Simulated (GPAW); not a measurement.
# GaAs: optical spectrum from first principles

Aim: the dielectric function of GaAs, and the optical constants that follow from it.

Main program and level: GPAW 26.7.0; DFT, PBE, plane-wave PAW (GPAW data sets), scalar-relativistic, RPA, optical limit.

### Step 1. Set-up

Symmetry: F-43m, No. 216, cubic system. The conventional cell has a = 5.654 Å, b = 5.654 Å, c = 5.654 Å, α = 90.00°, β = 90.00°, γ = 90.00°. Nearest to As lie 4 Ga at 2.45 Å. Ga has 4 As at 2.45 Å nearest. Farther neighbours are not listed.

### Step 2. Ground state

The self-consistent density comes first; it also tells whether there is a gap, which decides the occupations and the need for a Drude term.

This step: DFT, PBE, plane-wave PAW (GPAW data sets), scalar-relativistic, ground state (GPAW 26.7.0).

Contents of gs.py:

```python
from ase import Atoms
from ase.dft.bandgap import bandgap
from gpaw import GPAW, PW, FermiDirac

atoms = Atoms(['As', 'Ga'],
              cell=[[0.000000000000, 2.826850000000, 2.826850000000],
                    [2.826850000000, 0.000000000000, 2.826850000000],
                    [2.826850000000, 2.826850000000, 0.000000000000]],
              scaled_positions=[[0.750000000000, 0.750000000000, 0.750000000000],
                                [0.000000000000, 0.000000000000, 0.000000000000]],
              pbc=[True, True, True])
atoms.calc = GPAW(mode=PW(500), xc='PBE', kpts={'size': (7, 7, 7), 'gamma': True},
                  occupations=FermiDirac(0.05), maxiter=150, txt='gs.txt')
print('energy (eV)', atoms.get_potential_energy())
print('Fermi level (eV)', atoms.calc.get_fermi_level())
print('valence electrons', atoms.calc.get_number_of_electrons())
print('gap (eV)', bandgap(atoms.calc, output=None)[0])
print('direct gap (eV)', bandgap(atoms.calc, direct=True, output=None)[0])
atoms.calc.write('gs.gpw')
```

On the command line:

```
> OMP_NUM_THREADS=1 python gs.py
```

Numbers of over 12 decimals in the logs are rounded to 6 here.

The program printed:

```text
__  _  _
 | _ |_)|_||  |
 |__||  | ||/\| - 26.7.0

Versions:
  Python: 3.12.14
  ASE:    3.29.0
  Numpy:  2.5.5
  Scipy:  1.18.1
  Libxc:  7.0.0

Input parameters:
  mode=PW(ecut=500.0),
  kpts=MonkhorstPack(size=(7, 7, 7), gamma=True),
  maxiter=150,
  occupations=Occupations(name='fermi-dirac', width=0.05, fixmagmom=False),
  xc=XC(name='PBE')

Diagonalizing LCAO Hamiltonian
Converting LCAO to pw mode

                    As

       Ga

Atoms  # Å, Bohr magnetons
|   | symbol |        x |        y |        z |    initial magnetic moments |
| 0 |     As | 4.240275 | 4.240275 | 4.240275 | ( 0.0000,  0.0000,  0.0000) |
| 1 |     Ga | 0.000000 | 0.000000 | 0.000000 | ( 0.0000,  0.0000,  0.0000) |

Unit cell  # Å
| periodic |        x |        y |        z |  lengths |    angles |
|      yes | 0.000000 | 2.826850 | 2.826850 | 3.997770 | 60.000000 |
|      yes | 2.826850 | 0.000000 | 2.826850 | 3.997770 | 60.000000 |
|      yes | 2.826850 | 2.826850 | 0.000000 | 3.997770 | 60.000000 |

Number of symmetries: 24
Symmetry operations  # r_c * U_cc + t_c -> r_c
|    | kind |            matrix            |
|  0 |  E   |  1, 0, 0,  0, 1, 0,  0, 0, 1 |
|  1 |  σ   |  1, 0, 0,  0, 0, 1,  0, 1, 0 |
|  2 |  σ   |  1, 0,-1,  0, 1,-1,  0, 0,-1 |
|  3 |  C3  |  1, 0,-1,  0, 0,-1,  0, 1,-1 |
|  4 |  C3  |  1,-1, 0,  0,-1, 1,  0,-1, 0 |
|  5 |  σ   |  1,-1, 0,  0,-1, 0,  0,-1, 1 |
|  6 |  σ   |  0, 1, 0,  1, 0, 0,  0, 0, 1 |
|  7 |  C3  |  0, 1, 0,  0, 0, 1,  1, 0, 0 |
|  8 |  C2  |  0, 1,-1,  1, 0,-1,  0, 0,-1 |
|  9 |  S4  |  0, 1,-1,  0, 0,-1,  1, 0,-1 |
| 10 |  C3  |  0, 0, 1,  1, 0, 0,  0, 1, 0 |
| 11 |  σ   |  0, 0, 1,  0, 1, 0,  1, 0, 0 |
| 12 |  S4  |  0, 0,-1,  1, 0,-1,  0, 1,-1 |
| 13 |  C3  |  0, 0,-1,  0, 1,-1,  1, 0,-1 |
| 14 |  S4  |  0,-1, 1,  1,-1, 0,  0,-1, 0 |
| 15 |  C2  |  0,-1, 1,  0,-1, 0,  1,-1, 0 |
| 16 |  C3  |  0,-1, 0,  1,-1, 0,  0,-1, 1 |
| 17 |  S4  |  0,-1, 0,  0,-1, 1,  1,-1, 0 |
| 18 |  S4  | -1, 1, 0, -1, 0, 1, -1, 0, 0 |
| 19 |  C3  | -1, 1, 0, -1, 0, 0, -1, 0, 1 |
| 20 |  C3  | -1, 0, 1, -1, 1, 0, -1, 0, 0 |
| 21 |  S4  | -1, 0, 1, -1, 0, 0, -1, 1, 0 |
| 22 |  σ   | -1, 0, 0, -1, 1, 0, -1, 0, 1 |
| 23 |  C2  | -1, 0, 0, -1, 0, 1, -1, 1, 0 |

BZ-sampling:
  Number of BZ points: 343
  Number of IBZ points: 20

  Monkhorst-Pack size: [7, 7, 7]
  Monkhorst-Pack shift: [0, 0, 0]

K-points  # in reciprocal-cell coordinates
|     |                                coordinates |     weight |
|   0 | (  0.00000000,   0.00000000,   0.00000000) | 0.00291545 |
|   1 | (  0.14285714,   0.14285714,   0.00000000) | 0.01749271 |
|   2 | (  0.14285714,   0.14285714,   0.14285714) | 0.02332362 |
|   3 | (  0.28571429,   0.14285714,   0.14285714) | 0.03498542 |
|   4 | (  0.28571429,   0.28571429,   0.00000000) | 0.01749271 |
|   5 | (  0.28571429,   0.28571429,   0.14285714) | 0.06997085 |
|   6 | (  0.28571429,   0.28571429,   0.28571429) | 0.02332362 |
|   7 | (  0.42857143,  -0.28571429,  -0.28571429) | 0.03498542 |
|   8 | (  0.42857143,   0.28571429,  -0.42857143) | 0.13994169 |
|   9 | (  0.42857143,   0.28571429,  -0.28571429) | 0.06997085 |
| ... |                                            |            |
|  19 | (  0.42857143,   0.42857143,   0.42857143) | 0.02332362 |

Plane wave coefficients: 1161
Cutoff: 500.0 eV

Spin-components: 1 (collinear spins)
Bands:           8
Projectors:      10
Spin-degeneracy: 2
Datatype:        complex128

Parallelization:
  kpt:    1
  domain: 1
  band:   1

Density:
  Valence electrons: 8.0
  Components: 1
  Grid points: [21 21 21]
  Charge: 0.0  # |e|

Potential:
  Grid points: [21 21 21]

species:
  As:
    name:    Arsenic
    id:
    Z:       33.0
    valence: 5
    core:    28
    charge:  0.0  # [|e|]
    compensation charges:
      type: gauss
      rc: 0.33  # [Å]
      lmax: 2
    cutoffs:
      filter: 1.87  # [Å]
      core: 2.96  # [Å]
    projectors
    | kind |    occ | energy [eV] | rcut [Å] |
    |   4s |  2.000 |     -14.487 |    1.058 |
    |   4p |  3.000 |      -5.196 |    1.058 |
    |    s |        |      12.725 |    1.058 |
    |    p |        |      22.016 |    1.058 |
    |    d |        |       0.000 |    1.058 |

    Using partial waves for As as LCAO basis

  Ga:
    name:    Gallium
    id:
    Z:       31.0
    valence: 3
    core:    28
    charge:  0.0  # [|e|]
    compensation charges:
      type: gauss
      rc: 0.37  # [Å]
      lmax: 2
    cutoffs:
      filter: 2.06  # [Å]
      core: 4.17  # [Å]
    projectors
    | kind |    occ | energy [eV] | rcut [Å] |
    |   4s |  2.000 |      -8.945 |    1.164 |
    |   4p |  1.000 |      -2.580 |    1.164 |
    |    s |        |      18.266 |    1.164 |
    |    p |        |      24.631 |    1.164 |
    |    d |        |       0.000 |    1.164 |

    Using partial waves for Ga as LCAO basis

Reference energy: -114387.645129  # eV

eigensolver:
  PPCG
  Converge bands: occupied
  niter=2

density mixing:
  MSR1-Mixer
  Pratt-step length: 0.05
  Maximum mixing coefficient: 0.75
  Old densities: 10
  SVD Regularization: 0.005
  Good broyden scale: 1.0
  Trust region scale: 1.0
  Backstep threshold: 4.0
  History deletion threshold: 6.0
  Fourier metric: weight=20.0, sigma=0.015

occupation numbers:
  Fermi-Dirac:
    width: 0.0500  # eV

poisson solver:
  ecut: 4000.0  # eV

xc functional:
  name: PBE with 2 nearest neighbor stencil

convergence criteria:
- Maximum [total energy] change in last 3 cyles: 0.0005 eV / valence electron
- Maximum integral of absolute [dens]ity change: 0.0001 electrons / valence electron
- Maximum integral of absolute [eigenst]ate change: 4e-08 eV^2 / valence electron
maximum number of iterations: 150

SCF iterations
|iter     |      energy | eigst |  dens |
|iter:   1||   -8.311640 | -0.65 |       |
|iter:   2||   -8.294379 | -2.94 | -0.89 |
|iter:   3||   -8.220730 | -2.06 | -0.92 |
|iter:   4||   -8.222702 | -3.69 | -1.52 |
|iter:   5||   -8.222993c| -4.58 | -2.04 |
|iter:   6||   -8.223013c| -5.82 | -2.77 |
|iter:   7||   -8.223014c| -7.21 | -3.53 |
|iter:   8||   -8.223014c| -8.32c| -4.08c|

Converged in 8 steps
SCF loop duration: 2.787 s (0.348 s/step)
Energy contributions relative to reference atoms: (reference = -114387.645129)

Energy contributions:
  Kinetic:          26.954834
  Coulomb:         -23.832816
  Zero:              0.019295
  External:          0.000000
  Xc:              -11.364318
  Entropy:          -0.000020
  Spinorbit:         0.000000
  ----------------------------
  Free energy:      -8.223024
  Extrapolated:     -8.223014

dipole moment: (-10.954578, -10.954578, -10.954578)  # |e|*Ang

Fermi level: 5.245
Eigenvalues  # (at kpt = [0.000, 0.000, 0.000])
| band index |      eig [eV] | occ [0-2] |
|          0 |        -7.773 |     2.000 |
|          1 |         4.924 |     1.997 |
|          2 |         4.924 |     1.997 |
|          3 |         4.924 |     1.997 |
|          4 |         5.510 |     0.010 |
|          5 |         8.695 |     0.000 |
|          6 |         8.695 |     0.000 |
|          7 |         8.695 |     0.000 |

Gap: 0.586 eV
Transition (v -> c):
  (s=0, k=0, n=3, [0.00, 0.00, 0.00]) -> (s=0, k=0, n=4, [0.00, 0.00, 0.00])
No difference between direct/indirect transitions

--- standard output ---
energy (eV) -8.223014
Fermi level (eV) 5.244616
valence electrons 8.0
gap (eV) 0.585943
direct gap (eV) 0.585943
```

It took 4.1 s on 1 thread of Intel Xeon Platinum 8488C (Sapphire Rapids), shared host; peak memory 0.14 GiB.

This step gave:

- energy: -8.223 eV
- Fermi energy: 5.245 eV
- gap on the k-mesh: 0.5859 eV
- direct gap on the mesh: 0.5859 eV
- electrons: 8

There is a gap, 0.59 eV on this mesh (points off the mesh can give less), so no carriers' term is needed.

### Step 3. Bands for the response

The response needs many more empty bands than the density does.

This step: DFT, PBE, plane-wave PAW (GPAW data sets), scalar-relativistic, bands at fixed density (GPAW 26.7.0).

Contents of nscf.py:

```python
from ase.dft.bandgap import bandgap
from gpaw import GPAW, FermiDirac

calc = GPAW('gs.gpw').fixed_density(kpts={'size': (11, 11, 11), 'gamma': True}, nbands=33, convergence={'bands': 27},
                                    occupations=FermiDirac(0.001), txt='nscf.txt')
print('gap (eV)', bandgap(calc, output=None)[0])
print('direct gap (eV)', bandgap(calc, direct=True, output=None)[0])
print('top band over the Fermi level (eV)', min(calc.get_eigenvalues(kpt=k)[26] for k in range(len(calc.get_ibz_k_points()))) - calc.get_fermi_level())
calc.write('full.gpw', mode='all')
```

On the command line:

```
> OMP_NUM_THREADS=1 python nscf.py
```

The program printed:

```text
Diagonalizing LCAO Hamiltonian
Converting LCAO to pw mode
convergence criteria:
- Maximum integral of absolute [eigenst]ate change: 4e-08 eV^2 / valence electron
maximum number of iterations: 150

SCF iterations
|iter     |      energy | eigst |  dens |
|iter:   1||             | +3.50 |       |
|iter:   2||             | +1.74 |       |
|iter:   3||             | -0.46 |       |
|iter:   4||             | -1.96 |       |
|iter:   5||             | -3.66 |       |
|iter:   6||             | -4.97 |       |
|iter:   7||             | -6.54 |       |
|iter:   8||             | -7.35 |       |
|iter:   9||             | -8.04c|       |
SCF steps: 9
  __  _  _
 | _ |_)|_||  |
 |__||  | ||/\| - 26.7.0

Versions:
  Python: 3.12.14
  ASE:    3.29.0
  Numpy:  2.5.5
  Scipy:  1.18.1
  Libxc:  7.0.0

Input parameters:
  mode=PW(ecut=500.0),
  convergence={'bands': 27},
  gpts=array([21, 21, 21]),
  kpts=MonkhorstPack(size=(11, 11, 11), gamma=True),
  maxiter=150,
  nbands=33,
  occupations=Occupations(name='fermi-dirac', width=0.001, fixmagmom=False),
  parallel={},
  xc=XC(name='PBE')

--- standard output ---
gap (eV) 0.585943
direct gap (eV) 0.585943
top band over the Fermi level (eV) 27.531443
```

The job ended after 27 s (1 thread; peak memory 0.19 GiB).

### Step 4. Dielectric function, RPA

Transitions between filled and empty bands, summed over the zone, give the optical response, so mesh, band count and broadening shape it.

The induced potential is part of this response.

This step: DFT, PBE, plane-wave PAW (GPAW data sets), scalar-relativistic, RPA, optical limit (GPAW 26.7.0).

Contents of df.py:

```python
from gpaw.response.df import DielectricFunction

df = DielectricFunction('full.gpw', frequencies={'type': 'nonlinear', 'domega0': 0.03, 'omega2': 8},
                        ecut=50,
                        eta=0.15,
                        nbands=27,
                        txt='df.txt')
for direction in ['x']:
    df.get_dielectric_function(xc='RPA', direction=direction, filename=f'df_{direction}.csv')
```

On the command line:

```
> OMP_NUM_THREADS=1 python df.py
```

The program printed:

```text
Using integrator: PointIntegrator
NonLinearFrequencyDescriptor(from 0.000 to 46.201 eV, 455 points)
Nonperiodic BCs:  [False False False]
Using integrator: PointIntegrator
NonLinearFrequencyDescriptor(from 0.000 to 46.201 eV, 455 points)
Nonperiodic BCs:  [False False False]

Calculating chi0 body with:
    Ground state adapter containing:
    Number of spins: 1
    Number of kpoints: 1331
    Number of irreducible kpoints: 56
    Number of completely occupied states: 4
    Number of partially occupied states: 4

    Linear response parametrization:
    q_c: [0.0, 0.0, 0.0]
    Number of frequency points: 455
    Planewave cutoff: 50.0
    Number of bands: 27
    Number of planewaves: 27
    Broadening (eta): 0.15

Integrating chi0 body.

Symmetries of q_c:
    Direct symmetries (Uq -> q): 24
    Indirect symmetries (TUq -> q): 24
In total 48 allowed symmetries.

56 groups of equivalent kpoints. 95.792637% reduction.

Integral kind: spectral function

Calculating chi0 optical extensions with:
    Ground state adapter containing:
    Number of spins: 1
    Number of kpoints: 1331
    Number of irreducible kpoints: 56
    Number of completely occupied states: 4
    Number of partially occupied states: 4

    Linear response parametrization:
    Number of frequency points: 455
    Planewave cutoff: 50.0
    Number of bands: 27
    Number of planewaves: 27
    Broadening (eta): 0.15
Integrating chi0 head and wings.

Symmetries of q_c:
    Direct symmetries (Uq -> q): 24
    Indirect symmetries (TUq -> q): 24
In total 48 allowed symmetries.

56 groups of equivalent kpoints. 95.792637% reduction.

Integral kind: spectral function wings
```

Elapsed: 4.1 s, on 1 thread; peak memory 0.22 GiB.

Read-outs, printed or worked out from the files:

| Quantity | Value |
| --- | --- |
| electronic dielectric constant ε∞, mean over x, y and z (by symmetry where fewer were run) | 16.19 |

The Im ε, E ∥ x has structure finer than the step of the table below, so its rows give means over 0.25 eV, whole bins alone (the curve runs from 0 to 14.0 eV). Peaks (eV: height): 0.587: 7.84, 2.169: 16.3, 4.156: 24.3, 5.029: 16.9.

Sum at mesh points, not converged in k; values under the direct gap are tails of Lorentzian lines. The Im ε, E ∥ x by photon energy; means over each step:

```csv
photon energy (eV),"Im ε, E ∥ x"
0.25,1.28
0.50,5.64
0.75,4.22
1.00,1.58
1.25,1.75
1.50,4.31
1.75,5.07
2.00,9.24
2.25,13.5
2.50,8.86
2.75,10.1
3.00,10.9
3.25,10.9
3.50,9.79
3.75,13.3
4.00,20.0
4.25,21.2
4.50,11.1
4.75,11.9
5.00,16.2
5.25,11.4
5.50,7.95
5.75,8.12
6.00,5.86
6.25,5.05
6.50,5.07
6.75,4.99
7.00,5.02
7.25,3.61
7.50,2.91
7.75,2.43
8.00,2.51
8.25,2.25
8.50,1.86
8.75,2.06
9.00,1.89
9.25,1.89
9.50,1.94
9.75,1.56
10.00,1.30
10.25,1.22
10.50,1.13
10.75,1.25
11.00,1.10
11.25,0.916
11.50,0.861
11.75,0.811
12.00,0.698
12.25,0.650
12.50,0.620
12.75,0.521
13.00,0.513
13.25,0.503
13.50,0.446
13.75,0.446
```

The reflectivity at normal incidence, E ∥ x has structure finer than the step of the table below, so its rows give means over 0.5 eV, whole bins alone (the curve runs from 0 to 14.0 eV). Peaks (eV: height): 4.33: 59.2, 5.22: 60.7, 5.92: 58.9, 7.27: 60.0, 8.39: 54.3, 9.82: 53.6, 11.25: 50.6.

Sum at mesh points, not converged in k. Reflectivity at normal incidence, E ∥ x against photon energy; means over each step:

```csv
photon energy (eV),"reflectivity at normal incidence, E ∥ x (%)"
0.5,36.5
1.0,31.3
1.5,36.4
2.0,41.5
2.5,36.8
3.0,38.2
3.5,37.8
4.0,49.2
4.5,49.6
5.0,52.3
5.5,55.3
6.0,56.1
6.5,49.3
7.0,52.8
7.5,57.8
8.0,51.9
8.5,50.4
9.0,46.1
9.5,46.3
10.0,51.0
10.5,46.3
11.0,47.7
11.5,48.3
12.0,49.1
12.5,47.7
13.0,44.7
13.5,42.0
```

The Im ε, E ∥ x has structure finer than the step of the table below, so its rows give means over 0.5 eV, whole bins alone (the curve runs from 0 to 14.0 eV). Peaks (eV: height): without local fields 0.59: 7.80, 2.17: 16.9, 4.11: 28.4, 4.93: 19.2; with local fields 0.59: 7.84, 2.17: 16.3, 4.16: 24.3, 5.03: 16.9.

Sum at mesh points, not converged in k; values under the direct gap are tails of Lorentzian lines. Im ε, E ∥ x against photon energy; means over each step:

```csv
photon energy (eV),without local fields,with local fields
0.5,4.66,4.67
1.0,1.90,1.87
1.5,4.11,4.00
2.0,10.1,9.69
2.5,10.2,9.75
3.0,11.7,10.8
3.5,12.0,10.5
4.0,23.6,19.5
4.5,14.4,12.8
5.0,16.4,14.6
5.5,9.39,8.49
6.0,6.69,6.15
6.5,5.72,5.04
7.0,4.81,4.77
7.5,2.90,2.88
8.0,2.66,2.45
8.5,2.18,1.96
9.0,2.03,1.93
9.5,1.77,1.88
10.0,1.23,1.32
10.5,1.14,1.17
11.0,0.954,1.10
11.5,0.757,0.858
12.0,0.624,0.709
12.5,0.552,0.608
13.0,0.502,0.513
13.5,0.438,0.456
```

Sum at mesh points, not converged in k; values under the direct gap are tails of Lorentzian lines. Table of loss function −Im 1/ε at q → 0, E ∥ x by energy loss; read off at these points:

```csv
energy loss (eV),"loss function −Im 1/ε at q → 0, E ∥ x"
0.0,0
0.5,0.0180
1.0,0.00975
1.5,0.0148
2.0,0.0193
2.5,0.0454
3.0,0.0494
3.5,0.0497
4.0,0.0391
4.5,0.0896
5.0,0.0587
5.5,0.0952
6.0,0.0995
6.5,0.140
7.0,0.130
7.5,0.148
8.0,0.210
8.5,0.247
9.0,0.279
9.5,0.292
10.0,0.328
10.5,0.445
11.0,0.415
11.5,0.517
12.0,0.566
12.5,0.716
13.0,1.05
13.5,1.33
```

At chosen wavelengths:

```csv
wavelength (nm),n,k,R (%),1/α
1550,3.29,0.446,29.2,277 nm
633,4.40,0.800,41.0,63 nm
532,3.24,1.623,37.1,26 nm
405,3.51,1.598,38.6,20 nm
365,3.25,1.467,35.7,20 nm
308,4.07,2.573,49.6,9.5 nm
248,2.77,3.043,52.8,6.5 nm
```

Below the direct gap, k and the depth come from the tails of the Lorentzian lines, not from transitions.

Rows near the edge hang on the gap, which this functional as a rule makes too small, and phonon-assisted absorption is left out.

### Step 5. What came out

```yaml
electronic_dielectric_constant_eps_infinity_mean_over_x_y_and_z_by_symmetry_where_fewer_were_run_rpa: 16.2
```

At this level (PBE, RPA) GaAs has ε∞ = 16.2 and n = 3.29 at 1550 nm. On the mesh the gap is 0.59 eV and the least direct gap 0.59 eV. Local fields change the static value along x from 17.20 to 16.19 (-6 %). Excitons and phonon-assisted transitions are missing; PBE gaps are as a rule too small, which pulls the onset down and ε∞ up. The sum runs over mesh points 0.17 Å⁻¹ apart with no interpolation, so peaks are partly noise of the mesh; over so small a direct gap single mesh points weigh heavily, so ε∞, n and their changes from run to run can be far off.

[Machine, clock and banner lines and Python warnings are left out of the logs.]

[Logs are printed without paths, hosts, clocks, repeated set-up lines and the standing remarks that a program may print on its own settings, such as how far it seeks lower states.]

[Hosts, paths, dates, database ids (printed as entryN), source tags and the programs' standing remarks are cut or masked in the printed files.]
